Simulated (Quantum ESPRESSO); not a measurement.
**Collinear magnetic orders of Mn2N with Quantum ESPRESSO**

Does Mn2N prefer parallel or opposed moments?

Calculated with Quantum ESPRESSO 7.5; LDA with U = 4 eV on Mn d (ortho-atomic projectors); plane waves with GBRV 1.5 LDA potentials, no spin-orbit coupling.

This is a report of a sequence of runs, with most program output left out.

### 1. Starting point

It takes space group Pbcn (No. 60, orthorhombic). Conventional cell: a = 4.391 Å, b = 5.623 Å, c = 4.872 Å, α = 90.00°, β = 90.00°, γ = 90.00°. Nearest to Mn lie 3 N at 1.95 to 1.98 Å. N has 6 Mn at 1.95 to 1.98 Å nearest. Farther neighbours and most contacts between anions are not listed.

The cell comes from Materials Project 2023-11-01, a database of computed structures, and need not be the stable phase.

### 2. Run 1, typed as ferro ++++++++

The signs are those of the starting moments on the seeded atoms, the atoms that are given a moment.

pw.in

```
&CONTROL
  calculation = 'scf'
  prefix = 'pwscf'
  outdir = './tmp'
  pseudo_dir = './pseudo'
  disk_io = 'nowf'
/
&SYSTEM
  ibrav = 0
  celldm(1) = 8
  nat = 12
  ntyp = 2
  ecutwfc = 40
  ecutrho = 280
  nbnd = 105
  occupations = 'smearing'
  smearing = 'fd'
  degauss = 0.00367493
  nspin = 2
  starting_magnetization(1) = 0.3
  starting_magnetization(2) = 0
/
&ELECTRONS
  conv_thr = 2.4d-08
  electron_maxstep = 150
  mixing_beta = 0.3
/
ATOMIC_SPECIES
Mn     54.9380 mn_lda_v1.5.uspp.F.UPF
N      14.0070 n_lda_v1.2.uspp.F.UPF
CELL_PARAMETERS alat
   1.0371544611463    0.0000000000000    0.0000000000000
   0.0000000000000    1.3282226101311    0.0000000000000
   0.0000000000000    0.0000000000000    1.1509540518066
ATOMIC_POSITIONS crystal
Mn      0.7454643500    0.3765306000    0.0823664100
Mn      0.2454643500    0.1234694000    0.9176335900
Mn      0.7545356500    0.1234694000    0.5823664100
Mn      0.2545356500    0.3765306000    0.4176335900
Mn      0.7454643500    0.6234694000    0.5823664100
Mn      0.2454643500    0.8765306000    0.4176335900
Mn      0.7545356500    0.8765306000    0.0823664100
Mn      0.2545356500    0.6234694000    0.9176335900
N       0.0000000000    0.3721698000    0.7500000000
N       0.5000000000    0.1278302000    0.2500000000
N       0.0000000000    0.6278302000    0.2500000000
N       0.5000000000    0.8721698000    0.7500000000
K_POINTS automatic
4 4 4 0 0 0
HUBBARD {ortho-atomic}
U Mn-3d 4.0000
```

Command:

```sh
$ OMP_NUM_THREADS=1 mpirun -n 4 pw.x -nk 4 -in pw.in > pw.out
```

It took 2 min on 4 MPI ranks of Intel Xeon Platinum 8488C (Sapphire Rapids), shared host; peak memory 0.97 GiB.

Spin moment in the atom's sphere by atom:

```tsv
atom	spin moment in the atom's sphere (μB)
Mn1	3.02
Mn2	3.02
Mn3	3.02
Mn4	3.02
Mn5	3.02
Mn6	3.02
Mn7	3.02
Mn8	3.02
N9	-0.16
N10	-0.16
N11	-0.16
N12	-0.16
```

This step gave:

* smearing term TS: 0.06143 eV
* magnetization: 26.77 μB
* absolute magnetization: 28.44 μB
* final state: ferromagnetic

### 3. Run 2, typed as antiferro +−+++−−−

pw.in

```
&CONTROL
  calculation = 'scf'
  prefix = 'pwscf'
  outdir = './tmp'
  pseudo_dir = './pseudo'
  disk_io = 'nowf'
/
&SYSTEM
  ibrav = 0
  celldm(1) = 8
  nat = 12
  ntyp = 3
  ecutwfc = 40
  ecutrho = 280
  nbnd = 87
  occupations = 'smearing'
  smearing = 'fd'
  degauss = 0.00367493
  nspin = 2
  starting_magnetization(1) = 0.3
  starting_magnetization(2) = -0.3
  starting_magnetization(3) = 0
/
&ELECTRONS
  conv_thr = 2.4d-08
  electron_maxstep = 150
  mixing_beta = 0.3
/
ATOMIC_SPECIES
Mn1    54.9380 mn_lda_v1.5.uspp.F.UPF
Mn2    54.9380 mn_lda_v1.5.uspp.F.UPF
N      14.0070 n_lda_v1.2.uspp.F.UPF
CELL_PARAMETERS alat
   1.0371544611463    0.0000000000000    0.0000000000000
   0.0000000000000    1.3282226101311    0.0000000000000
   0.0000000000000    0.0000000000000    1.1509540518066
ATOMIC_POSITIONS crystal
Mn1     0.7454643500    0.3765306000    0.0823664100
Mn2     0.2454643500    0.1234694000    0.9176335900
Mn1     0.7545356500    0.1234694000    0.5823664100
Mn1     0.2545356500    0.3765306000    0.4176335900
Mn1     0.7454643500    0.6234694000    0.5823664100
Mn2     0.2454643500    0.8765306000    0.4176335900
Mn2     0.7545356500    0.8765306000    0.0823664100
Mn2     0.2545356500    0.6234694000    0.9176335900
N       0.0000000000    0.3721698000    0.7500000000
N       0.5000000000    0.1278302000    0.2500000000
N       0.0000000000    0.6278302000    0.2500000000
N       0.5000000000    0.8721698000    0.7500000000
K_POINTS automatic
4 4 4 0 0 0
HUBBARD {ortho-atomic}
U Mn1-3d 4.0000
U Mn2-3d 4.0000
```

It took 3.2 min on 4 MPI ranks; peak memory 1.1 GiB.

Spin moment in the atom's sphere by atom:

```tsv
atom	spin moment in the atom's sphere (μB)
Mn1	3.25
Mn2	-3.18
Mn3	3.25
Mn4	3.15
Mn5	3.17
Mn6	-3.25
Mn7	-3.15
Mn8	-3.25
N9	-0.03
N10	-0.01
N11	0.01
N12	0.03
```

This step gave:

```yaml
smearing_term_ts: 0.03658 eV
magnetization: 0 μB
absolute_magnetization: 30.65 μB
final_state: antiferromagnetic
```

### 4. Start 3: antiferro +−+−+−−+

pw.in: that of step 3 with these lines changed.

```diff
@@ -40,3 +40,3 @@
 Mn1     0.7545356500    0.1234694000    0.5823664100
-Mn1     0.2545356500    0.3765306000    0.4176335900
+Mn2     0.2545356500    0.3765306000    0.4176335900
 Mn1     0.7454643500    0.6234694000    0.5823664100
@@ -44,3 +44,3 @@
 Mn2     0.7545356500    0.8765306000    0.0823664100
-Mn2     0.2545356500    0.6234694000    0.9176335900
+Mn1     0.2545356500    0.6234694000    0.9176335900
 N       0.0000000000    0.3721698000    0.7500000000
```

Elapsed: 3.2 min, on 4 MPI ranks; peak memory 1.1 GiB.

Spin moment in the atom's sphere by atom:

```tsv
atom	spin moment in the atom's sphere (μB)
Mn1	3.18
Mn2	-3.18
Mn3	3.27
Mn4	-3.27
Mn5	3.20
Mn6	-3.20
Mn7	-3.20
Mn8	3.20
N9	-0.03
N10	0.03
N11	0.02
N12	-0.02
```

Numbers from this step:

- smearing term TS: 0.03719 eV
- magnetization: 0 μB
- absolute magnetization: 30.81 μB
- final state: antiferromagnetic

### 5. Energies of the orders

An order is kept where moments of 0.15 μB or more survive with the typed signs; meshes match where a doubled cell samples the same k points as the first cell.

Orders:

```tsv
start	final state	typed order kept	energy over the lowest (meV a seeded atom)	largest site moment (μB)	net moment (μB a cell of the first run)	mesh matched	CPU time (s)
ferro ++++++++	ferromagnetic	yes	334.1	3.022	26.76	yes	484.7
antiferro +-+++---	antiferromagnetic	yes	38.94	3.254	0	yes	777.5
antiferro +-+-+--+	antiferromagnetic	yes	0	3.273	0	yes	765.4
```

### 6. Occupations of the corrected shells in the lowest state

Occupations of the Hubbard shells:

```tsv
block	type	shell	spin	electrons	occupation numbers
1	Mn1	3d	up	4.64	0.864 0.896 0.945 0.963 0.972
1	Mn1	3d	down	0.8783	0.092 0.095 0.154 0.192 0.345
2	Mn2	3d	up	0.8783	0.092 0.095 0.154 0.192 0.345
2	Mn2	3d	down	4.64	0.864 0.896 0.945 0.963 0.972
3	Mn1	3d	up	4.657	0.877 0.901 0.943 0.964 0.972
3	Mn1	3d	down	0.7972	0.092 0.097 0.155 0.206 0.247
4	Mn2	3d	up	0.7972	0.092 0.097 0.155 0.206 0.247
4	Mn2	3d	down	4.657	0.877 0.901 0.943 0.964 0.972
5	Mn1	3d	up	4.628	0.865 0.884 0.940 0.969 0.970
5	Mn1	3d	down	0.8489	0.075 0.098 0.171 0.219 0.286
6	Mn2	3d	up	0.8489	0.075 0.098 0.171 0.219 0.286
6	Mn2	3d	down	4.628	0.865 0.884 0.940 0.969 0.970
7	Mn2	3d	up	0.8626	0.083 0.108 0.132 0.197 0.342
7	Mn2	3d	down	4.637	0.882 0.893 0.933 0.963 0.965
8	Mn1	3d	up	4.637	0.882 0.893 0.933 0.963 0.965
8	Mn1	3d	down	0.8626	0.083 0.108 0.132 0.197 0.342
```

### 7. Results

```
lowest state found      : antiferromagnetic (from antiferro +-+-+--+)
largest site moment     : 3.27 μB
next state with moments : antiferromagnetic, 38.9 meV a seeded atom higher
```

In words: This is the lowest of 3 collinear or spinless starts, no proof of the ground state.

[Logs and program files are shortened in this print: banners, set-up blocks, solver, clock and traceback lines can be left out without a mark of their own.]

[Logs are printed without paths, hosts, clocks, repeated set-up lines and the standing remarks that a program may print on its own settings, such as how far it seeks lower states.]

[Hosts, paths, dates, database ids (printed as entryN), source tags and the programs' standing remarks are cut or masked in the printed files.]

[Where a cell is said to come from a database of computed structures, the database is the Materials Project.]
